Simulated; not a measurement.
**Angle-resolved view of the (110) face of bcc Rb (4-atom slab)**

Wanted: the bands by layer, the work function or ionisation potential, and valence spectra of the (110) face of bcc Rb (4-atom slab).

Main program and level: unnamed code; DFT, PBEsol, plane-wave PAW, default files, scalar-relativistic, in the first sound run; inputs show where later runs differ.

Report form: the programs' logs are mostly left out.

The database entry behind the starting cell lists a temperature near 78 K, so it need not match the best structure at ambient conditions.

### Step 1. Starting point

It takes space group Im-3m (No. 229, cubic). Conventional cell: a = 5.605 Å, b = 5.605 Å, c = 5.605 Å, α = 90.00°, β = 90.00°, γ = 90.00°. Nearest to Rb lie 8 Rb at 4.85 Å.

Structure file:

```cif
data_structure
_symmetry_space_group_name_H-M 'Im-3m'
_symmetry_Int_Tables_number 229
_cell_length_a 5.6050
_cell_length_b 5.6050
_cell_length_c 5.6050
_cell_angle_alpha 90.000
_cell_angle_beta 90.000
_cell_angle_gamma 90.000
_cell_volume 176.09
loop_
_atom_site_label
_atom_site_type_symbol
_atom_site_symmetry_multiplicity
_atom_site_Wyckoff_symbol
_atom_site_fract_x
_atom_site_fract_y
_atom_site_fract_z
_atom_site_occupancy
Rb1 Rb 2 a 0.00000 0.00000 0.00000 1
```

### Step 2. The crystal that the slab is cut from

The crystal itself, as given and without relaxation, is the reference for what the surface changes.

input.yaml

```yaml
crystal:
  lattice:
    - [-2.8025, 2.8025, 2.8025]
    - [2.8025, -2.8025, 2.8025]
    - [2.8025, 2.8025, -2.8025]
  atoms:
    - { symbol: Rb, position: [0.0, 0.0, 0.0] }
kpoints:
  mp_grid: { grid: [10, 10, 10] }
scf:
  occupations: { method: fermi_dirac, width: 0.05 }
  n_extra_bands: 12
hamiltonian:
  xc: pbesol
  pseudopotentials: { kind: paw }
output:
  forces: true
  stress: true
  efg: { contact_densities: true }
  dos:
    projected: true
    de: 0.05
    e_range: [-30, 12]
    nscf_kmesh: { grid: [14, 14, 14] }
```

Command:

```console
dft run input.yaml --threads 2 --pin off --max-ram 4096MiB --backend cpu --events-out ev --progress --plain --runs-dir out
```

The job ended after 8.2 s (2 threads of Arm Neoverse N1, shared host; peak memory 0.36 GiB).

Numbers from this step:

| Quantity | Value |
| --- | --- |
| free energy | -3216.9936 eV |
| energy at zero smearing | -3216.9889 eV |
| smearing term TS | 0.009362 eV |
| Fermi energy | 2.014 eV |
| symmetry operations | 48 |
| pressure | -0.04938 GPa |
| zero of energy | Fermi level |
| share of occupied states in no projected shell | 0.0028 of the occupied states in the window |
| DOS at the Fermi level | 0.9023 states/eV/cell |

Maxima picked by a test of local sharpness, so broad peaks and shoulders can be missing; peaks within 0.45 eV of a curve's cut are left out. Valence peaks, by row:

```csv
photon energy (eV),binding energy (eV),height (% of the maximum within 13 eV),main shell,its share (%)
21.2,0.2,100,Rb 5s,85.23
100,28.85,25.75,Rb 4s,99.87
100,12.9,100,Rb 4p,99.94
1487,28.85,20.29,Rb 4s,99.85
1487,12.9,100,Rb 4p,99.96
5950,28.85,39.89,Rb 4s,99.91
5950,12.9,100,Rb 4p,99.93
```

Recipe: projected DOS times atomic cross section and asymmetry factor (unpolarised light, 45° from the beam), occupied states only, Fermi edge at 300 K, a Lorentzian width of 0.1 eV growing by 0.03 eV per eV of binding energy, and a resolution of 0.15 eV. Curves are cut 10 eV under the photon energy, above any shell that the free atom's threshold puts out of reach, or at the lower edge of the window: 11.2 eV at 21.2 eV, 30 eV at 100 eV, 30 eV at 1486.7 eV and 30 eV at 5950 eV. Matrix elements of the solid and inelastic losses aren't modelled, nor non-dipole terms, which matter above 3 keV.

Share of each shell in the spectrum's area (%), by photon energy:

```csv
shell,21.2 eV,100 eV,1486.7 eV,5950 eV
Rb 4s,0.0,29.3,24.8,39.1
Rb 5s,90.6,1.2,0.7,1.1
Rb 4p,0.0,69.5,74.5,59.8
Rb 5p*,9.4,0.0,0.0,0.0
```

Cross sections used, in Mb an electron:

```csv
shell,21.2 eV,100 eV,1486.7 eV,5950 eV
Rb 4s,-,0.089,0.0017,1.1e-4
Rb 5s,0.019,0.0065,9.0e-5,5.7e-6
Rb 4p,-,0.047,0.0014,4.3e-5
Rb 5p*,0.049,0.0016,3.9e-5,1.2e-6
```

At the Fermi level the DOS is 0.90 states/eV a cell, and on the broadened curves Rb 5s holds 91 % of the total there.

### Step 3. Layer-resolved bands, DOS and potential

System of this step: Rb. The cell holds 4 atoms: 4 Rb. Its edges and angles: a = 4.854 Å, b = 7.927 Å, c = 27.890 Å, α = 90.0°, β = 90.0°, γ = 144.7°. It derives from Rb. How the cell was made: stoichiometric; both faces alike. Regions: L1, 1 atom (1 Rb); L2, 1 atom (1 Rb); L3, 1 atom (1 Rb); rest, 1 atom (1 Rb). Vacuum lies along c.

This is the main run. States are solved along the surface zone's path and weighed by where they lie along the normal, since photoemission sees the top layers.

input.yaml

```yaml
crystal:
  lattice:
    - [4.8540723882, 0.0, 0.0]
    - [-6.4720965176, 4.5764633361, 0.0]
    - [0.0, 0.0, 27.8900005257]
  atoms:
    - { symbol: Rb, position: [0.0, 0.0, 0.713158844] }
    - { symbol: Rb, position: [0.0, 0.5, 0.571052948] }
    - { symbol: Rb, position: [0.0, 0.0, 0.428947052] }
    - { symbol: Rb, position: [0.0, 0.5, 0.286841156] }
kpoints:
  mp_grid: { grid: [14, 14, 1] }
scf:
  occupations: { method: fermi_dirac, width: 0.05 }
  n_extra_bands: 8
hamiltonian:
  xc: pbesol
  pseudopotentials: { kind: paw }
output:
  forces: true
  write_potential: true
  volumetric_format: []
  efg: { contact_densities: true }
  dos:
    projected: true
    de: 0.05
    e_range: [-30, 12]
    method: { smearing: { sigma: 0.15, scheme: gaussian } }
  eigenstates:
    kpoints:
      - [0.5, 0.0, 0.0]
      - [0.45833333, 0.0, 0.0]
      - [0.41666667, 0.0, 0.0]
      - [0.375, 0.0, 0.0]
      - [0.33333333, 0.0, 0.0]
      - [0.29166667, 0.0, 0.0]
      # [... 32 more points ...]
      - [0.05, 0.05, 0.0]
      - [0.025, 0.025, 0.0]
    e_range: [-8.0, 4.0]
    unfold:
      supercell_matrix: [[1, 0, 0], [0, 1, 0], [0, 0, 1]]
      layers:
        axis: 3
        edges: [0.143421, 0.357894, 0.464474, 0.535526, 0.642106, 0.856579]
```

Run time: 77 s. Hardware: 2 threads; peak memory 1.2 GiB.

This step gave:

```yaml
free_energy: -12867.7237 eV
energy_at_zero_smearing: -12867.7081 eV
smearing_term_ts: 0.03131 eV
fermi_energy: 0.2156 eV
symmetry_operations: 8
share_of_occupied_states_in_no_projected_shell: 0.0032 of the occupied states in the window
dos_at_the_fermi_level: 3.807 states/eV/cell
work_function_upper_face: 2.284 eV
work_function_lower_face: 2.284 eV
```

A(k,E), total over k along the path and E. Zero: Fermi level.

Ten even steps from '0' (0.0 eV⁻¹) to '9' (9.5 eV⁻¹), each cell a mean:
```
225862121133544334754531221334
799421222235345322444322222254
454111222112222221253202221022
201211000112752222232110000125
000221122112232112202211221122
000021100221001232000221001220
000022121210000000000121211200
000001222200000000000012222100
000000222000000000000001220000
000000000000000000000000000000
000000000000000000000000000000
000000000000000000000000000000
000000000000000000000000000000
000000000000000000000000000000
000000000000000000000000000000
000000000000000000000000000000
000000000000000000000000000000
000000000000000000000000000000
000000000000000000000000000000
000000000000000000000000000000
000000000000000000000000000000
000000000000000000000000000000
```
Columns: k along the path (Å⁻¹) from 0 to 4.22 (not evenly spaced); rows upwards: E (eV) from -7.7 to 1.71.

A(k,E), top over k along the path and E. Zero: Fermi level.

Ten even steps from '_' (0.00 eV⁻¹) to '@' (2.24 eV⁻¹), each cell a mean:
```
==::++@@**::......::==--##++++--::--%%******--........--==++
##@@@@==--::::------==##==++++------++**++------::------**++
++==--::....::::::....------::::::::::++--::..::::::::..::--
..__..::....______....--##++--::::::::----::::________::::**
______::::....::::..::--..::--::::--::__::::....::::....::::
________::::..__..--::..____..::::..______::::::____::::::__
________..--::::::::..______________________--::::::::::____
__________..------..________________________..------::______
____________......______________________________....________
____________________________________________________________
____________________________________________________________
____________________________________________________________
____________________________________________________________
____________________________________________________________
____________________________________________________________
____________________________________________________________
____________________________________________________________
____________________________________________________________
____________________________________________________________
____________________________________________________________
____________________________________________________________
____________________________________________________________
```
Columns: k along the path (Å⁻¹) from 0 to 4.22 (not evenly spaced); rows upwards: E (eV) from -7.7 to 1.71.

A(k,E), middle over k along the path and E. Zero: Fermi level.

Values in eV⁻¹, 12 rows by 16 columns, each cell a mean:
```
0.70 1.03 0.41 0.14 0.14 0.35 0.38 0.48 0.36 0.48 0.57 0.47 0.14 0.16 0.22 0.45
0.54 0.44 0.12 0.14 0.15 0.13 0.43 0.47 0.13 0.28 0.59 0.19 0.15 0.14 0.12 0.37
0.02 0.13 0.26 0.07 0.06 0.22 0.43 0.31 0.26 0.27 0.20 0.26 0.09 0.05 0.18 0.35
0.01 0.01 0.20 0.20 0.21 0.24 0.03 0.04 0.23 0.05 0.01 0.21 0.22 0.21 0.23 0.10
0.00 0.00 0.04 0.26 0.25 0.05 0.00 0.00 0.01 0.00 0.00 0.01 0.22 0.26 0.11 0.00
0.00 0.00 0.00 0.01 0.01 0.00 0.00 0.00 0.00 0.00 0.00 0.00 0.01 0.01 0.00 0.00
0.00 0.00 0.00 0.00 0.00 0.00 0.00 0.00 0.00 0.00 0.00 0.00 0.00 0.00 0.00 0.00
0.00 0.00 0.00 0.00 0.00 0.00 0.00 0.00 0.00 0.00 0.00 0.00 0.00 0.00 0.00 0.00
0.00 0.00 0.00 0.00 0.00 0.00 0.00 0.00 0.00 0.00 0.00 0.00 0.00 0.00 0.00 0.00
0.00 0.00 0.00 0.00 0.00 0.00 0.00 0.00 0.00 0.00 0.00 0.00 0.00 0.00 0.00 0.00
0.00 0.00 0.00 0.00 0.00 0.00 0.00 0.00 0.00 0.00 0.00 0.00 0.00 0.00 0.00 0.00
0.00 0.00 0.00 0.00 0.00 0.00 0.00 0.00 0.00 0.00 0.00 0.00 0.00 0.00 0.00 0.00
```
Columns: k along the path (Å⁻¹) from 0 to 4.22 (not evenly spaced); rows upwards: E (eV) from -7.7 to 1.71.

Peaks of A(k,E) at the labelled points: for each region the eleven nearest the zero at most, each over 6 % of that point's highest, and the highest may be left out; weight and spread sum the levels within three half widths or 0.3 eV, so near peaks share levels. Peaks of the spectral function, the first 40 of 73 rows:

```csv
point,weight on,E (eV),A (1/eV),weight near the peak,rms spread of levels (eV)
"(½,0)",total,0.36,6.633,1,0
"(½,0)",total,0.72,7.901,3,0.09
"(½,0)",total,0.84,9.237,5,0.161
"(½,0)",total,0.92,9.079,5,0.161
"(½,0)",total,1.12,14.03,5,0.152
"(½,0)",total,1.26,8.191,3,0.068
"(½,0)",top,0.36,1.037,0.15,0
"(½,0)",top,0.72,2.473,0.757,0.099
"(½,0)",top,0.84,1.705,1.253,0.171
"(½,0)",top,0.94,2.223,1.253,0.171
"(½,0)",top,1.12,3.408,1.054,0.137
"(½,0)",top,1.26,1.446,0.645,0.06
"(½,0)",middle,0.36,1.333,0.206,0
"(½,0)",middle,0.84,1.529,0.706,0.136
"(½,0)",middle,1.12,3.105,0.807,0.147
"(½,0)",middle,1.26,1.074,0.583,0.058
Γ,total,-1.9,6.345,1,0
Γ,total,-1.54,6.484,1,0
Γ,total,-0.98,6.461,1,0
Γ,total,-0.28,6.395,1,0
Γ,total,0.72,6.513,1,0
Γ,total,1.12,6.507,1,0
Γ,total,1.68,6.306,1,0
Γ,top,-1.9,1.002,0.153,0
Γ,top,-1.54,2.211,0.345,0
Γ,top,-0.98,2.089,0.324,0
Γ,top,-0.28,1.429,0.222,0
Γ,top,0.72,2.011,0.309,0
Γ,top,1.12,2.141,0.331,0
Γ,top,1.68,1.181,0.186,0
Γ,middle,-1.9,1.28,0.206,0
Γ,middle,-1.54,0.088,0.008,0
Γ,middle,-0.98,1.145,0.179,0
Γ,middle,-0.28,0.225,0.034,0
Γ,middle,0.72,0.756,0.118,0
Γ,middle,1.12,0.208,0.03,0
Γ,middle,1.68,0.754,0.121,0
"(0,½)",total,0.06,13.48,4,0.105
"(0,½)",total,0.26,13.1,4,0.105
"(0,½)",total,0.92,13.03,2,0
```

The DOS has structure finer than the step of the table below, so its rows give means over 1 eV, whole bins alone (the curve runs from -30.0 to 1.43 eV). Peaks (eV: height): total -28.9: 18.7, -13.0: 56.5; Rb 4p -13.0: 56.3; Rb 5s 0.3: 3.71; Rb 5p* 1.3: 8.29; Rb 4s -28.9: 18.6.

* holds the states left over by the projection beside any projected weight of its own. DOS against E, zero at the Fermi level; means over each step; values in states/eV/cell:

```csv
E (eV),total,Rb 4p,Rb 5s,Rb 5p*,Rb 4s
-29,7.98,1.1e-4,0.0320,0,7.94
-28,0.0244,0,1.1e-4,0,0.0242
-27,0,0,0,0,0
-26,0,0,0,0,0
-25,0,0,0,0,0
-24,0,0,0,0,0
-23,0,0,0,0,0
-22,0,0,0,0,0
-21,0,0,0,0,0
-20,0,0,0,0,0
-19,0,0,0,0,0
-18,0,0,0,0,0
-17,0,0,0,0,0
-16,0,0,0,0,0
-15,0,0,0,0,0
-14,0.00810,0.00808,2.2e-5,0,0
-13,24.0,23.9,0.0635,0,0
-12,0.00888,0.00886,1.6e-5,0,0
-11,0,0,0,0,0
-10,0,0,0,0,0
-9,0,0,0,0,0
-8,0,0,0,0,0
-7,0,0,0,0,0
-6,0,0,0,0,0
-5,0,0,0,0,0
-4,0,0,0,0,0
-3,0,0,0,0,0
-2,0.353,0,0.349,0.00378,0
-1,2.01,0,1.96,0.0523,0
0,3.65,0,3.24,0.414,0
```

This run's widths, added to any smearing of the DOS itself: Gaussian 0.15 eV, Lorentzian 0.1 eV. Intensity against binding energy, zero at the Fermi level; values in % of the maximum within 13 eV:

```csv
binding energy (eV),21.2 eV,40.8 eV,150 eV,1486.7 eV,5414.7 eV
0,59.5,0.139,0.655,0.290,0.628
2,7.04,0.0247,0.0947,0.0467,0.0952
4,0.204,0.0122,0.0150,0.0127,0.0147
6,0.0750,0.0195,0.0210,0.0192,0.0206
8,0.0390,0.0378,0.0388,0.0366,0.0379
10,0.0239,0.104,0.104,0.100,0.102
12,-,0.966,0.964,0.958,0.959
14,-,1.13,1.06,0.993,0.990
16,-,0.110,0.109,0.103,0.105
18,-,0.0391,0.0438,0.0392,0.0433
20,-,0.0201,0.0287,0.0233,0.0296
22,-,0.0125,0.0277,0.0195,0.0300
24,-,0.00927,0.0398,0.0242,0.0450
26,-,0.00945,0.0969,0.0533,0.113
28,-,0.0444,1.00,0.540,1.21
```

Maxima picked by a test of local sharpness, so broad peaks and shoulders can be missing; peaks within 0.45 eV of a curve's cut are left out. Valence peaks, by row:

```csv
photon energy (eV),binding energy (eV),height (% of the maximum within 13 eV),main shell,its share (%)
21.2,0.15,100,Rb 5s,84.49
40.8,13.05,115.7,Rb 4p,99.99
150,28.95,92.93,Rb 4s,99.97
150,13.05,108.9,Rb 4p,99.95
1487,28.9,47.51,Rb 4s,99.97
1487,13,104.1,Rb 4p,99.98
5415,28.9,106.5,Rb 4s,99.97
5415,13,103.8,Rb 4p,99.95
```

From the Fermi level. Planar mean, electrostatic potential against z:

z (Å), planar mean, electrostatic potential (eV) and a bar from the least value:
```
        0       2.28 ##############################
        1       2.28 ##############################
        2       2.28 ##############################
        3       2.28 ##############################
        4       2.26 ##############################
        5       2.16 ##############################
        6       1.73 #############################
        7      -0.05 ########################
        8      -8.92 
        9       0.31 #########################
       10       1.88 #############################
       11       0.11 ########################
       12      -8.70 #
       13       0.43 #########################
       14       1.86 #############################
       15      -0.06 ########################
       16      -8.66 #
       17       0.57 #########################
       18       1.87 #############################
       19      -0.24 #######################
       20      -8.57 #
       21       0.34 #########################
       22       1.81 #############################
       23       2.18 ##############################
       24       2.26 ##############################
       25       2.28 ##############################
       26       2.28 ##############################
       27       2.28 ##############################
```

Sums over each group's atoms; left-over states aren't shared out by site. Site centres, by row:

```csv
group,element,shell,occupied states,centre of occupied part (eV),centre up to the window's top (eV)
layer 1,Rb,4s,1.993,-29.02,-29.02
layer 1,Rb,5s,0.9806,-1.061,-0.3731
layer 1,Rb,4p,5.986,-13.11,-13.11
layer 2,Rb,4s,1.991,-28.82,-28.82
layer 2,Rb,5s,0.9846,-1.245,-0.4891
layer 2,Rb,4p,5.982,-12.91,-12.91
layer 3,Rb,4s,1.991,-28.82,-28.82
layer 3,Rb,5s,0.9846,-1.245,-0.4891
layer 3,Rb,4p,5.982,-12.91,-12.91
other layers,Rb,4s,1.993,-29.02,-29.02
other layers,Rb,5s,0.9806,-1.061,-0.3731
other layers,Rb,4p,5.986,-13.11,-13.11
```

The spectra weight each projected shell by its atomic cross section (Dirac–Hartree–Slater) and angular factor, for linear light with the analyser at 10° from the polarisation. Broadening, on top of any smearing of the DOS itself: a Gaussian of 0.15 eV and a Lorentzian of 0.1 eV plus 0 times the binding energy (full widths), Fermi edge at 20 K. Each atom is damped by exp[−depth/(λ cos θ)], θ = 0° from the normal, λ from the universal curve. Curves are cut 10 eV under the photon energy, above any shell that the free atom's threshold puts out of reach, or at the lower edge of the window: 11.2 eV at 21.2 eV, 30 eV at 40.8 eV, 30 eV at 150 eV, 30 eV at 1486.7 eV and 30 eV at 5414.7 eV. A star in tables and legends marks shells that hold the states left over by the projection (0.3 % of the filled ones), a stand-in for orbitals that the files don't project on. Dipole terms alone, which is rough above 3 keV; no background, satellites or final-state effects.

How the area divides among the shells (%):

```csv
shell,21.2 eV,40.8 eV,150 eV,1486.7 eV,5414.7 eV
Rb 4s,0.0,3.2,44.9,30.8,49.6
Rb 5s,90.7,0.5,1.4,0.8,1.3
Rb 4p,0.0,96.2,53.7,68.4,49.0
Rb 5p*,9.3,0.0,0.0,0.0,0.0
```

Cross sections used, in Mb an electron:

```csv
shell,21.2 eV,40.8 eV,150 eV,1486.7 eV,5414.7 eV
Rb 4s,-,0.043,0.059,0.0017,1.3e-4
Rb 5s,0.019,0.013,0.0038,9.0e-5,7.0e-6
Rb 4p,-,0.44,0.038,0.0014,5.6e-5
Rb 5p*,0.049,0.0066,0.0012,3.9e-5,1.6e-6
```

(Part 1 of 2 ends here.)

[Logs are printed without paths, hosts, clocks, repeated set-up lines and the standing remarks that a program may print on its own settings, such as how far it seeks lower states.]

[Hosts, paths, dates, database ids (printed as entryN), source tags and the programs' standing remarks are cut or masked in the printed files.]

[Maps of the electrostatic potential energy from the program leave out the sawtooth potential of an applied field or a dipole correction, so their vacuum need not be flat; work functions include it.]
